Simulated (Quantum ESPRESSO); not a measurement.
# Band extrema and thermoelectric coefficients of CaS (Oldhamite), part 3 of 4

How do electrons and holes move in CaS (Oldhamite)? Find the band edges, their curvature and the transport coefficients against doping.

Quantum ESPRESSO 7.5; DFT LDA, scalar-relativistic, plane waves, PseudoDojo norm-conserving pseudopotentials.

So far, gap on the ground-state mesh (eV): step 2 (a first look on a coarse mesh) 2.14; step 3 (ground state) 2.14.

The database entry behind the starting cell differs from later determinations by our own check (0.1 to 0.3 % short, probably kX units), so it need not match the best structure at ambient conditions.

### 4. Band mesh and path

A mesh of 20×20×20 points at fixed density shows where the extrema lie and feeds the interpolation.

The input, nscf.in:

```
&CONTROL
  verbosity = 'high'
  calculation = 'nscf'
  prefix      = 'x'
  outdir      = './tmp'
  pseudo_dir  = './pseudo'
/
&SYSTEM
  nbnd = 16
  ibrav       = 0
  nat         = 2
  ntyp        = 2
  ecutwfc     = 72.0
  occupations = 'fixed'
/
&ELECTRONS
  diago_full_acc = .true.
  diago_thr_init = 1.0d-9
  conv_thr         = 1.0d-12
  mixing_beta      = 0.7
  electron_maxstep = 100
/
ATOMIC_SPECIES
 Ca     40.0780  Ca.upf
 S      32.0600  S.upf
CELL_PARAMETERS angstrom
     0.000000000    2.843000000    2.843000000
     2.843000000    0.000000000    2.843000000
     2.843000000    2.843000000    0.000000000
ATOMIC_POSITIONS crystal
 Ca     0.000000000   0.000000000   0.000000000
 S      0.500000000   0.500000000   0.500000000
K_POINTS automatic
 20 20 20 0 0 0
```

On the command line:

```sh
OMP_NUM_THREADS=1 mpirun -n 4 pw.x -nk 4 -in nscf.in > nscf.out
```

The log of the run:

```text
[banner, memory and clock lines left out]
Program PWSCF v.7.5

     Atomic positions and unit cell read from directory:
     ./tmp/x.save/

     Message from routine setup:
     using ibrav=0 with symmetry is DISCOURAGED, use correct ibrav instead

     G-vector sticks info

     bravais-lattice index     =            0
     lattice parameter (alat)  =       7.5979  a.u.
     unit-cell volume          =     310.1396 (a.u.)^3
     number of atoms/cell      =            2
     number of atomic types    =            2
     number of electrons       =        16.00
     number of Kohn-Sham states=           16
     kinetic-energy cutoff     =      72.0000  Ry
     charge density cutoff     =     288.0000  Ry
     Exchange-correlation= SLA  PW   NOGX NOGC
                           (   1   4   0   0   0   0   0)

     celldm(1)=   7.597850  celldm(2)=   0.000000  celldm(3)=   0.000000
     celldm(4)=   0.000000  celldm(5)=   0.000000  celldm(6)=   0.000000

     crystal axes: (cart. coord. in units of alat)
               a(1) = (   0.000000   0.707107   0.707107 )
               a(2) = (   0.707107   0.000000   0.707107 )
               a(3) = (   0.707107   0.707107   0.000000 )

     reciprocal axes: (cart. coord. in units 2 pi/alat)
               b(1) = ( -0.707107  0.707107  0.707107 )
               b(2) = (  0.707107 -0.707107  0.707107 )
               b(3) = (  0.707107  0.707107 -0.707107 )

     PseudoPot. # 1 for Ca read from file:
     ./pseudo/Ca.upf
     Pseudo is Norm-conserving + core correction, Zval = 10.0
     Using radial grid of 1724 points,  6 beta functions with:
                l(1) =   0
                l(2) =   0
                l(3) =   1
                l(4) =   1
                l(5) =   2
                l(6) =   2

     PseudoPot. # 2 for S  read from file:
     ./pseudo/S.upf
     Pseudo is Norm-conserving + core correction, Zval =  6.0
     Using radial grid of 1132 points,  6 beta functions with:
                l(1) =   0
                l(2) =   0
                l(3) =   1
                l(4) =   1
                l(5) =   2
                l(6) =   2

     atomic species   valence    mass     pseudopotential
     Ca               10.00    40.07800     Ca( 1.00)
     S                 6.00    32.06000     S ( 1.00)

     48 Sym. Ops., with inversion, found

   Cartesian axes

     site n.     atom                  positions (alat units)
         1        Ca     tau(   1) = (   0.0000000   0.0000000   0.0000000  )
         2        S      tau(   2) = (   0.7071068   0.7071068   0.7071068  )

   Crystallographic axes

     site n.     atom                  positions (cryst. coord.)
         1        Ca     tau(   1) = (  0.0000000  0.0000000  0.0000000  )
         2        S      tau(   2) = (  0.5000000  0.5000000  0.5000000  )

     number of k points=   256
                       cart. coord. in units 2pi/alat
        k(    1) = (   0.0000000   0.0000000   0.0000000), wk =   0.0002500
        k(    2) = (   0.0353553   0.0353553  -0.0353553), wk =   0.0020000
        k(    3) = (   0.0707107   0.0707107  -0.0707107), wk =   0.0020000
        k(    4) = (   0.1060660   0.1060660  -0.1060660), wk =   0.0020000
        k(    5) = (   0.1414214   0.1414214  -0.1414214), wk =   0.0020000
        k(    6) = (   0.1767767   0.1767767  -0.1767767), wk =   0.0020000
        [...]

                       cryst. coord.
        k(    1) = (   0.0000000   0.0000000   0.0000000), wk =   0.0002500
        k(    2) = (  -0.0000000  -0.0000000   0.0500000), wk =   0.0020000
        k(    3) = (  -0.0000000  -0.0000000   0.1000000), wk =   0.0020000
        k(    4) = (   0.0000000   0.0000000   0.1500000), wk =   0.0020000
        k(    5) = (  -0.0000000  -0.0000000   0.2000000), wk =   0.0020000
        k(    6) = (   0.0000000   0.0000000   0.2500000), wk =   0.0020000
        [...]

     Dense  grid:    25605 G-vectors     FFT dimensions: (  45,  45,  45)

     Dynamical RAM for                 wfc:       0.78 MB

     Dynamical RAM for     wfc (w. buffer):       0.78 MB

     Dynamical RAM for           str. fact:       0.78 MB

     Dynamical RAM for           local pot:       0.00 MB

     Dynamical RAM for          nlocal pot:       1.76 MB

     Dynamical RAM for                qrad:       2.73 MB

     Dynamical RAM for          rho,v,vnew:       3.26 MB

     Dynamical RAM for           G-vectors:       1.66 MB

     Dynamical RAM for          h,s,v(r/c):       0.05 MB

     Dynamical RAM for          <psi|beta>:       0.01 MB

     Dynamical RAM for                 psi:       1.56 MB

     Dynamical RAM for                hpsi:       1.56 MB

     Dynamical RAM for      wfcinit/wfcrot:       1.57 MB

     The potential is recalculated from file :
     ./tmp/x.save/charge-density

     Starting wfcs are    9 randomized atomic wfcs +    7 random wfcs

     Band Structure Calculation
     Davidson diagonalization with overlap

     Computing kpt #:     1  of    64 on this pool

     Computing kpt #:     2  of    64 on this pool

     Computing kpt #:     3  of    64 on this pool

     Computing kpt #:     4  of    64 on this pool

     Computing kpt #:     5  of    64 on this pool

     Computing kpt #:     6  of    64 on this pool

     Computing kpt #:     7  of    64 on this pool

     Computing kpt #:     8  of    64 on this pool

     Computing kpt #:     9  of    64 on this pool

     Computing kpt #:    10  of    64 on this pool

     Computing kpt #:    11  of    64 on this pool

     Computing kpt #:    12  of    64 on this pool

     Computing kpt #:    13  of    64 on this pool
     c_bands:  1 eigenvalues not converged

     Computing kpt #:    14  of    64 on this pool

     Computing kpt #:    15  of    64 on this pool

     Computing kpt #:    16  of    64 on this pool

[...]
Computing kpt #:    57  of    64 on this pool

     Computing kpt #:    58  of    64 on this pool

     Computing kpt #:    59  of    64 on this pool

     Computing kpt #:    60  of    64 on this pool

     Computing kpt #:    61  of    64 on this pool

     Computing kpt #:    62  of    64 on this pool

     Computing kpt #:    63  of    64 on this pool

     Computing kpt #:    64  of    64 on this pool

     ethr =  1.00E-09,  avg # of iterations = 45.5

     End of band structure calculation

          k = 0.0000 0.0000 0.0000 (  3143 PWs)   bands (ev):

   -32.9683 -14.1847 -14.1847 -14.1847  -5.4590   5.8594   5.8594   5.8594
     9.7622   9.8247   9.8247   9.8247  10.4632  10.4632  16.5038  18.8863

          k = 0.0354 0.0354-0.0354 (  3191 PWs)   bands (ev):

   -32.9680 -14.1893 -14.1851 -14.1851  -5.4406   5.7270   5.8172   5.8172
     9.8079   9.8646   9.8646   9.9262  10.5324  10.5324  16.5583  18.7963

          k = 0.0707 0.0707-0.0707 (  3191 PWs)   bands (ev):

   -32.9671 -14.2025 -14.1861 -14.1861  -5.3866   5.3843   5.7012   5.7012
     9.8082   9.9773   9.9773  10.3165  10.7348  10.7348  16.6642  18.6215

          k = 0.1061 0.1061-0.1061 (  3206 PWs)   bands (ev):

   -32.9658 -14.2229 -14.1877 -14.1877  -5.3011   4.9309   5.5362   5.5362
     9.8186  10.1501  10.1501  10.8467  11.0522  11.0522  16.6469  18.2786

     [... levels at further points cut ...]
          k =-0.7071 0.3536 0.0000 (  3188 PWs)   bands (ev):

   -32.9518 -14.2770 -14.2770 -14.2479  -4.6952   4.0280   4.0280   4.2583
    10.5086  10.5086  11.6826  12.1530  12.5005  15.0249  15.7405  15.9740

     highest occupied, lowest unoccupied level (ev):     5.8594    8.0013

     XML data file, pseudopotentials, collected wavefunctions
```

Run time: 29 s. Hardware: 4 MPI ranks of Intel Xeon 6975P-C (Granite Rapids), shared host; peak memory 0.08 GiB.

Numbers from this step:

- gap on the band mesh: 2.142 eV

### 5. Curvature at the band edges

The curvature is taken from levels at small steps around each extremum, in 13 directions and at two step lengths.

bands.in, as its differences from nscf.in of step 4:

```diff
@@ -2,3 +2,3 @@
   verbosity = 'high'
-  calculation = 'nscf'
+  calculation = 'bands'
   prefix      = 'x'
@@ -32,3 +32,12 @@
  S      0.500000000   0.500000000   0.500000000
-K_POINTS automatic
- 20 20 20 0 0 0
+K_POINTS crystal
+ 106
+   0.000000000 -0.500000000 -0.500000000 1
+   0.000000000 -0.481900900 -0.481900900 1
+   0.018099100 -0.500000000 -0.481900900 1
+   0.018099100 -0.481900900 -0.500000000 1
+   0.012797996 -0.487202004 -0.474404007 1
+  -0.012797996 -0.487202004 -0.500000000 1
+   0.012797996 -0.474404007 -0.487202004 1
+  -0.012797996 -0.500000000 -0.487202004 1
+      [... 98 more points cut here ...]
```

On the command line:

```sh
OMP_NUM_THREADS=1 mpirun -n 4 pw.x -nk 4 -in bands.in > bands.out
```

The log of the run:

```text
[banner, memory and clock lines left out]
Program PWSCF v.7.5

     Atomic positions and unit cell read from directory:
     ./tmp/x.save/

     Message from routine setup:
     using ibrav=0 with symmetry is DISCOURAGED, use correct ibrav instead

     G-vector sticks info

     bravais-lattice index     =            0
     lattice parameter (alat)  =       7.5979  a.u.
     unit-cell volume          =     310.1396 (a.u.)^3
     number of atoms/cell      =            2
     number of atomic types    =            2
     number of electrons       =        16.00
     number of Kohn-Sham states=           16
     kinetic-energy cutoff     =      72.0000  Ry
     charge density cutoff     =     288.0000  Ry
     Exchange-correlation= SLA  PW   NOGX NOGC
                           (   1   4   0   0   0   0   0)

     celldm(1)=   7.597850  celldm(2)=   0.000000  celldm(3)=   0.000000
     celldm(4)=   0.000000  celldm(5)=   0.000000  celldm(6)=   0.000000

     crystal axes: (cart. coord. in units of alat)
               a(1) = (   0.000000   0.707107   0.707107 )
               a(2) = (   0.707107   0.000000   0.707107 )
               a(3) = (   0.707107   0.707107   0.000000 )

     reciprocal axes: (cart. coord. in units 2 pi/alat)
               b(1) = ( -0.707107  0.707107  0.707107 )
               b(2) = (  0.707107 -0.707107  0.707107 )
               b(3) = (  0.707107  0.707107 -0.707107 )

     PseudoPot. # 1 for Ca read from file:
     ./pseudo/Ca.upf
     Pseudo is Norm-conserving + core correction, Zval = 10.0
     Using radial grid of 1724 points,  6 beta functions with:
                l(1) =   0
                l(2) =   0
                l(3) =   1
                l(4) =   1
                l(5) =   2
                l(6) =   2

     PseudoPot. # 2 for S  read from file:
     ./pseudo/S.upf
     Pseudo is Norm-conserving + core correction, Zval =  6.0
     Using radial grid of 1132 points,  6 beta functions with:
                l(1) =   0
                l(2) =   0
                l(3) =   1
                l(4) =   1
                l(5) =   2
                l(6) =   2

     atomic species   valence    mass     pseudopotential
     Ca               10.00    40.07800     Ca( 1.00)
     S                 6.00    32.06000     S ( 1.00)

     48 Sym. Ops., with inversion, found

   Cartesian axes

     site n.     atom                  positions (alat units)
         1        Ca     tau(   1) = (   0.0000000   0.0000000   0.0000000  )
         2        S      tau(   2) = (   0.7071068   0.7071068   0.7071068  )

   Crystallographic axes

     site n.     atom                  positions (cryst. coord.)
         1        Ca     tau(   1) = (  0.0000000  0.0000000  0.0000000  )
         2        S      tau(   2) = (  0.5000000  0.5000000  0.5000000  )

     number of k points=   106
                       cart. coord. in units 2pi/alat
        k(    1) = (  -0.7071068   0.0000000   0.0000000), wk =   0.0188679
        k(    2) = (  -0.6815108   0.0000000  -0.0000000), wk =   0.0188679
        k(    3) = (  -0.7071068   0.0255960  -0.0000000), wk =   0.0188679
        k(    4) = (  -0.7071068   0.0000000   0.0255960), wk =   0.0188679
        k(    5) = (  -0.6890077   0.0180991  -0.0000000), wk =   0.0188679
        k(    6) = (  -0.6890077  -0.0180991   0.0000000), wk =   0.0188679
        [...]

                       cryst. coord.
        k(    1) = (   0.0000000  -0.5000000  -0.5000000), wk =   0.0188679
        k(    2) = (   0.0000000  -0.4819009  -0.4819009), wk =   0.0188679
        k(    3) = (   0.0180991  -0.5000000  -0.4819009), wk =   0.0188679
        k(    4) = (   0.0180991  -0.4819009  -0.5000000), wk =   0.0188679
        k(    5) = (   0.0127980  -0.4872020  -0.4744040), wk =   0.0188679
        k(    6) = (  -0.0127980  -0.4872020  -0.5000000), wk =   0.0188679
        [...]

     Dense  grid:    25605 G-vectors     FFT dimensions: (  45,  45,  45)

     Dynamical RAM for                 wfc:       0.78 MB

     Dynamical RAM for     wfc (w. buffer):       0.78 MB

     Dynamical RAM for           str. fact:       0.78 MB

     Dynamical RAM for           local pot:       0.00 MB

     Dynamical RAM for          nlocal pot:       1.76 MB

     Dynamical RAM for                qrad:       2.73 MB

     Dynamical RAM for          rho,v,vnew:       3.26 MB

     Dynamical RAM for           G-vectors:       1.66 MB

     Dynamical RAM for          h,s,v(r/c):       0.05 MB

     Dynamical RAM for          <psi|beta>:       0.01 MB

     Dynamical RAM for                 psi:       1.56 MB

     Dynamical RAM for                hpsi:       1.56 MB

     Dynamical RAM for      wfcinit/wfcrot:       1.57 MB

     The potential is recalculated from file :
     ./tmp/x.save/charge-density

     Starting wfcs are    9 randomized atomic wfcs +    7 random wfcs

     Band Structure Calculation
     Davidson diagonalization with overlap

     Computing kpt #:     1  of    27 on this pool

     Computing kpt #:     2  of    27 on this pool

     Computing kpt #:     3  of    27 on this pool

     Computing kpt #:     4  of    27 on this pool

     Computing kpt #:     5  of    27 on this pool

     Computing kpt #:     6  of    27 on this pool

     Computing kpt #:     7  of    27 on this pool

     Computing kpt #:     8  of    27 on this pool

     Computing kpt #:     9  of    27 on this pool

     Computing kpt #:    10  of    27 on this pool

     Computing kpt #:    11  of    27 on this pool

     Computing kpt #:    12  of    27 on this pool

     Computing kpt #:    13  of    27 on this pool

     Computing kpt #:    14  of    27 on this pool

     Computing kpt #:    15  of    27 on this pool

     Computing kpt #:    16  of    27 on this pool

[...]
Computing kpt #:    20  of    27 on this pool

     Computing kpt #:    21  of    27 on this pool

     Computing kpt #:    22  of    27 on this pool

     Computing kpt #:    23  of    27 on this pool

     Computing kpt #:    24  of    27 on this pool

     Computing kpt #:    25  of    27 on this pool

     Computing kpt #:    26  of    27 on this pool

     Computing kpt #:    27  of    27 on this pool

     ethr =  1.00E-09,  avg # of iterations = 48.7

     End of band structure calculation

          k =-0.7071 0.0000 0.0000 (  3250 PWs)   bands (ev):

   -32.9519 -14.3169 -14.2371 -14.2371  -4.8173   3.5313   5.0354   5.0354
     8.0013  11.3249  11.6377  12.4919  12.4919  12.5047  16.0197  17.6553

          k =-0.6815 0.0000-0.0000 (  3242 PWs)   bands (ev):

   -32.9519 -14.3166 -14.2369 -14.2369  -4.8179   3.5292   5.0367   5.0367
     8.0056  11.3217  11.6424  12.4905  12.4905  12.5118  16.0172  17.6539

          k =-0.7071 0.0256-0.0000 (  3242 PWs)   bands (ev):

   -32.9519 -14.3166 -14.2373 -14.2372  -4.8158   3.5338   5.0237   5.0241
     8.0215  11.3361  11.6558  12.4830  12.4920  12.5023  16.0088  17.6328

          k =-0.7071 0.0000 0.0256 (  3242 PWs)   bands (ev):

   -32.9519 -14.3166 -14.2373 -14.2372  -4.8158   3.5338   5.0237   5.0241
     8.0215  11.3361  11.6558  12.4830  12.4920  12.5023  16.0088  17.6328

     [... levels at further points cut ...]
          k = 0.0111-0.0111-0.0111 (  3158 PWs)   bands (ev):

   -32.9683 -14.1852 -14.1848 -14.1848  -5.4572   5.8459   5.8551   5.8551
     9.7745   9.8273   9.8287   9.8287  10.4701  10.4701  16.5095  18.8767

     XML data file, pseudopotentials, collected wavefunctions
```

Elapsed: 12 s, on 4 MPI ranks; peak memory 0.09 GiB.

This step gave:

```yaml
gap: 2.142 eV
least_direct_gap_at_the_extrema: 2.966 eV
```

Principal masses from central differences at 0.008 and 0.03 1/Å; none where several bands meet, where no mass tensor could be fitted or where the gap at the point is too small for a parabola; 0.04 and 0.08 1/Å away from Γ, extrapolated to zero step, since the plane-wave count jumps with k. Band extrema:

| band | point | k1 | k2 | k3 | valleys in the zone | degeneracy | E - E_VBM (eV) | direct gap there (eV) | m1 (m_e) | m2 (m_e) | m3 (m_e) | DOS mass of one valley (m_e) | conductivity mass (m_e) | non-parabolicity (1/eV) |
| --- | --- | --- | --- | --- | --- | --- | --- | --- | --- | --- | --- | --- | --- | --- |
| conduction | X | 0 | -0.5 | -0.5 | 3 | 1 | 2.142 | 2.966 | 0.299 | 0.299 | 1.42 | 0.503 | 0.406 | - |
| valence | Γ | 0 | 0 | 0 | 1 | 3 | 0 | 3.903 | - | - | - | - | - | - |

Cartesian directions of the cell. Directional masses, by row:

| band | point | branch from the edge | offset from the edge (eV) | m along 100 (m_e) | m along 010 (m_e) | m along 001 (m_e) | m along 110 (m_e) | m along 101 (m_e) | m along 011 (m_e) | m along 111 (m_e) |
| --- | --- | --- | --- | --- | --- | --- | --- | --- | --- | --- |
| conduction | X | 1 | 0 | 1.42 | 0.299 | 0.299 | 0.494 | 0.494 | 0.299 | 0.406 |
| valence | Γ | 1 | 0 | 1.15 | 1.15 | 1.15 | 1.14 | 1.14 | 1.14 | 0.811 |
| valence | Γ | 2 | 0 | 1.15 | 1.15 | 1.15 | 0.708 | 0.708 | 0.708 | 0.811 |
| valence | Γ | 3 | 0 | 0.214 | 0.214 | 0.214 | 0.242 | 0.242 | 0.242 | 0.253 |

The band alignment (eV, zero at the valence-band maximum):

|  | energy (eV) |
| --- | --- |
| conduction X | 2.14 |
| valence Γ | 0.00 |
| valence Γ | 0.00 |
| valence Γ | 0.00 |

The refined gap is 2.142 eV, within a few meV of the value on the ground-state mesh. The valence top is threefold here, which spin–orbit coupling would split.

(Continued in part 4 of 4.)

[Launcher and loader lines and one remark on files are left out of these logs.]

[Logs are printed without paths, hosts, clocks, repeated set-up lines and the standing remarks that a program may print on its own settings, such as how far it seeks lower states.]

[Hosts, paths, dates, database ids (printed as entryN), source tags and the programs' standing remarks are cut or masked in the printed files.]
